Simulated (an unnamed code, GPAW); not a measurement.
# Cost against accuracy in the optics of VO2 (model structure), part 2 of 2

Aim: to see which settings the spectrum of VO2 (model structure) depends on, and what each costs. The cell was made here by substitution or stacking, whether or not such a phase is known. The cell is first relaxed with the unnamed code.

GPAW 26.7.0; DFT, revPBE, plane-wave PAW (GPAW data sets), scalar-relativistic, RPA, optical limit.

So far. Step 3 (Ground state): There are states at the Fermi level within the smearing, so the occupations stay smeared and the carriers get a Drude term. Step 6 (Broadening, 0.5 eV): The strongest peak goes from 5.85 to 6.16 eV.

### 8. Another setting tried

In this try the input is made faulty on purpose, to show what that does.

Input file df.py:

```python
from gpaw.response.df import DielectricFunction

df = DielectricFunction('full.gpw', frequencies={'type': 'nonlinear', 'domega0': 0.03, 'omega2': 8},
                        ecut=50,
                        eta=0.15,
                        nbands=41,
                        truncation='2D',
                        rate=0.2,
                        txt='df.txt')
for direction in ['w']:
    df.get_polarizability(xc='RPA', direction=direction, filename=f'df_{direction}.csv')
```

On the command line:

```console
$ OMP_NUM_THREADS=1 python df.py
```

The program printed:

```text
Using integrator: PointIntegrator
NonLinearFrequencyDescriptor(from 0.000 to 96.040 eV, 537 points)
Nonperiodic BCs:  [False False  True]
Using integrator: PointIntegrator
NonLinearFrequencyDescriptor(from 0.000 to 96.040 eV, 537 points)
Nonperiodic BCs:  [False False  True]
Using integrator: PointIntegrator

Calculating chi0 body with:
    Ground state adapter containing:
    Number of spins: 2
    Number of kpoints: 1024
    Number of irreducible kpoints: 102
    Number of completely occupied states: 12
    Number of partially occupied states: 13

    Linear response parametrization:
    q_c: [0.0, 0.0, 0.0]
    Number of frequency points: 537
    Planewave cutoff: 50.0
    Number of bands: 41
    Number of planewaves: 111
    Broadening (eta): 0.15

Integrating chi0 body.

Symmetries of q_c:
    Direct symmetries (Uq -> q): 12
    Indirect symmetries (TUq -> q): 12
In total 24 allowed symmetries.

102 groups of equivalent kpoints. 90.0390625% reduction.

Integral kind: spectral function

Calculating chi0 optical extensions with:
    Ground state adapter containing:
    Number of spins: 2
    Number of kpoints: 1024
    Number of irreducible kpoints: 102
    Number of completely occupied states: 12
    Number of partially occupied states: 13

    Linear response parametrization:
    Number of frequency points: 537
    Planewave cutoff: 50.0
    Number of bands: 41
    Number of planewaves: 111
    Broadening (eta): 0.15
Integrating chi0 head and wings.

Symmetries of q_c:
    Direct symmetries (Uq -> q): 12
    Indirect symmetries (TUq -> q): 12
In total 24 allowed symmetries.

102 groups of equivalent kpoints. 90.0390625% reduction.

Integral kind: spectral function wings

Calculating drude chi0 with:
    Number of frequency points:537
    Plasma frequency decay rate: 0.2 eV

    Ground state adapter containing:
    Number of spins: 2
    Number of kpoints: 1024
    Number of irreducible kpoints: 102
    Number of completely occupied states: 12
    Number of partially occupied states: 13

Symmetries of q_c:
    Direct symmetries (Uq -> q): 12
    Indirect symmetries (TUq -> q): 12
In total 24 allowed symmetries.

102 groups of equivalent kpoints. 90.0390625% reduction.

Integral kind: intraband
Plasma frequency:
[[1.21-0.j 0.  +0.j 0.  +0.j]
 [0.  +0.j 1.21-0.j 0.  +0.j]
 [0.  +0.j 0.  +0.j 0.  +0.j]]

--- standard output ---
[traceback left out]
KeyError: 'w'
```

The run ended with an error.

The fault put into the input: a direction that is no axis.

The cure is to go back to the base run's input.

### 9. Carrier damping, 0.4 eV

The Drude term's damping is changed.

Edit df.py of step 8 so:

```diff
@@ -7,5 +7,5 @@
                         truncation='2D',
-                        rate=0.2,
+                        rate=0.4,
                         txt='df.txt')
-for direction in ['w']:
+for direction in ['x']:
     df.get_polarizability(xc='RPA', direction=direction, filename=f'df_{direction}.csv')
```

On the command line:

```console
$ OMP_NUM_THREADS=1 python df.py
```

The program printed:

```text
Using integrator: PointIntegrator
NonLinearFrequencyDescriptor(from 0.000 to 96.040 eV, 537 points)
Nonperiodic BCs:  [False False  True]
Using integrator: PointIntegrator
NonLinearFrequencyDescriptor(from 0.000 to 96.040 eV, 537 points)
Nonperiodic BCs:  [False False  True]
Using integrator: PointIntegrator

Calculating chi0 body with:
    Ground state adapter containing:
    Number of spins: 2
    Number of kpoints: 1024
    Number of irreducible kpoints: 102
    Number of completely occupied states: 12
    Number of partially occupied states: 13

[...]
Integral kind: spectral function wings

Calculating drude chi0 with:
    Number of frequency points:537
    Plasma frequency decay rate: 0.4 eV

    Ground state adapter containing:
    Number of spins: 2
    Number of kpoints: 1024
    Number of irreducible kpoints: 102
    Number of completely occupied states: 12
    Number of partially occupied states: 13

Symmetries of q_c:
    Direct symmetries (Uq -> q): 12
    Indirect symmetries (TUq -> q): 12
In total 24 allowed symmetries.

102 groups of equivalent kpoints. 90.0390625% reduction.

Integral kind: intraband
Plasma frequency:
[[1.21-0.j 0.  +0.j 0.  +0.j]
 [0.  +0.j 1.21-0.j 0.  +0.j]
 [0.  +0.j 0.  +0.j 0.  +0.j]]
```

Read-outs, printed or worked out from the files:

| Item | Value |
| --- | --- |
| strongest absorbance peak | 5.846 eV |
| peak absorbance | 12.30 % |

The runs together. Table of absorbance of the free sheet by photon energy; read off at these points:

| photon energy (eV) | base run (%) | carrier damping, 0.4 eV (%) |
| --- | --- | --- |
| 1.00 | 0.703 | - |
| 1.50 | 1.81 | 2.00 |
| 2.00 | 4.60 | 4.72 |
| 2.50 | 6.69 | 6.76 |
| 3.00 | 4.16 | 4.22 |
| 3.50 | 2.50 | 2.55 |
| 4.00 | 4.97 | 5.00 |
| 4.50 | 7.44 | 7.47 |
| 5.00 | 7.82 | 7.84 |
| 5.50 | 10.6 | 10.6 |
| 5.87 | 12.3 | 12.3 |
| 6.00 | 11.9 | 11.9 |
| 6.50 | 11.8 | 11.8 |
| 7.00 | 9.79 | 9.80 |
| 7.50 | 7.09 | 7.10 |
| 8.00 | 4.60 | 4.61 |
| 8.50 | 3.55 | 3.55 |
| 9.00 | 1.94 | 1.95 |
| 9.50 | 1.02 | 1.02 |
| 10.00 | 1.33 | 1.33 |
| 10.50 | 2.37 | 2.37 |
| 11.00 | 2.41 | 2.42 |
| 11.50 | 2.71 | 2.71 |
| 12.00 | 3.02 | 3.03 |
| 12.50 | 3.13 | 3.13 |
| 13.00 | 3.32 | 3.32 |
| 13.50 | 3.54 | 3.54 |
| 13.77 | 3.67 | 3.67 |
| 14.00 | 3.49 | 3.49 |
| 14.50 | 3.08 | 3.08 |
| 15.00 | 2.41 | 2.41 |
| 15.50 | 2.37 | 2.37 |
| 16.00 | 2.56 | 2.57 |
| 16.50 | 2.75 | 2.75 |
| 17.00 | 2.71 | 2.72 |
| 17.50 | 3.22 | 3.22 |
| 18.00 | 3.74 | 3.74 |
| 18.50 | 4.72 | 4.72 |
| 19.00 | 5.47 | 5.47 |
| 19.50 | 6.19 | 6.19 |

The strongest peak stays at 5.85 eV.

### 10. Fewer bands

Transitions reach only as high as the empty bands summed, and the bands left out also lower the static response.

Edit df.py of step 9 so:

```diff
@@ -5,5 +5,5 @@
                         eta=0.15,
-                        nbands=41,
+                        nbands=22,
                         truncation='2D',
-                        rate=0.4,
+                        rate=0.2,
                         txt='df.txt')
```

On the command line:

```console
$ OMP_NUM_THREADS=1 python df.py
```

The program printed:

```text
Using integrator: PointIntegrator
NonLinearFrequencyDescriptor(from 0.000 to 81.130 eV, 521 points)
Nonperiodic BCs:  [False False  True]
Using integrator: PointIntegrator
NonLinearFrequencyDescriptor(from 0.000 to 81.130 eV, 521 points)
Nonperiodic BCs:  [False False  True]
Using integrator: PointIntegrator

Calculating chi0 body with:
    Ground state adapter containing:
    Number of spins: 2
    Number of kpoints: 1024
    Number of irreducible kpoints: 102
    Number of completely occupied states: 12
    Number of partially occupied states: 13

[...]
Integral kind: spectral function wings

Calculating drude chi0 with:
    Number of frequency points:521
    Plasma frequency decay rate: 0.2 eV

    Ground state adapter containing:
    Number of spins: 2
    Number of kpoints: 1024
    Number of irreducible kpoints: 102
    Number of completely occupied states: 12
    Number of partially occupied states: 13

Symmetries of q_c:
    Direct symmetries (Uq -> q): 12
    Indirect symmetries (TUq -> q): 12
In total 24 allowed symmetries.

102 groups of equivalent kpoints. 90.0390625% reduction.

Integral kind: intraband
Plasma frequency:
[[1.21-0.j 0.  +0.j 0.  +0.j]
 [0.  +0.j 1.21-0.j 0.  +0.j]
 [0.  +0.j 0.  +0.j 0.  +0.j]]
```

Numbers from this step:

```
strongest absorbance peak : 5.851 eV
peak absorbance           : 12.42 %
```

The runs together. Absorbance of the free sheet against photon energy; read off at these points:

| photon energy (eV) | base run (%) | fewer bands (%) |
| --- | --- | --- |
| 1.0 | 0.703 | 0.701 |
| 2.0 | 4.60 | 4.57 |
| 2.5 | 6.69 | 6.68 |
| 3.0 | 4.16 | 4.18 |
| 4.0 | 4.97 | 4.99 |
| 5.0 | 7.82 | 7.88 |
| 5.9 | 12.2 | 12.4 |
| 6.0 | 11.9 | 12.0 |
| 7.0 | 9.79 | - |
| 8.0 | 4.60 | - |
| 9.0 | 1.94 | - |
| 10.0 | 1.33 | - |
| 11.0 | 2.41 | - |
| 12.0 | 3.02 | - |
| 13.0 | 3.32 | - |
| 13.8 | 3.64 | - |
| 14.0 | 3.49 | - |
| 15.0 | 2.41 | - |
| 16.0 | 2.56 | - |
| 17.0 | 2.71 | - |
| 18.0 | 3.74 | - |
| 19.0 | 5.47 | - |

Against step 5 (now bands 22), the peak absorbance goes from 12.3 % to 12.4 %.

### 11. Outcome

| Property | Result |
| --- | --- |
| strongest absorbance peak | 5.85 eV |
| peak absorbance | 12.3 % |

In the base run the highest peak of the absorbance, the carriers’ rise at the lowest energies apart, is 12.3 % of normally incident light, at 5.85 eV (E ∥ x, up to 20 eV). The carriers' damping of 0.2 eV is typed, not computed; it shapes the response at the lowest energies. The magnetic state comes from one start and need not be the lowest. The sum runs over mesh points, so small or evenly spaced maxima can still be ripples of the mesh. GPAW gives the polarisability directly, with the Coulomb interaction cut off across the sheet. In this version of GPAW the matrix elements of the optical limit are incomplete, which can lower ε − 1 by up to a tenth where first-row anions or d states rule, and shift it by more in d metals. GPAW's carrier term has the form −ωp²/(ω + i·rate)², which damps like twice the rate and fails at low energy, so the curves leave the lowest energies out.

[Machine, clock and banner lines and Python warnings are left out of the logs.]

[Logs are printed without paths, hosts, clocks, repeated set-up lines and the standing remarks that a program may print on its own settings, such as how far it seeks lower states.]

[Hosts, paths, dates, database ids (printed as entryN), source tags and the programs' standing remarks are cut or masked in the printed files.]
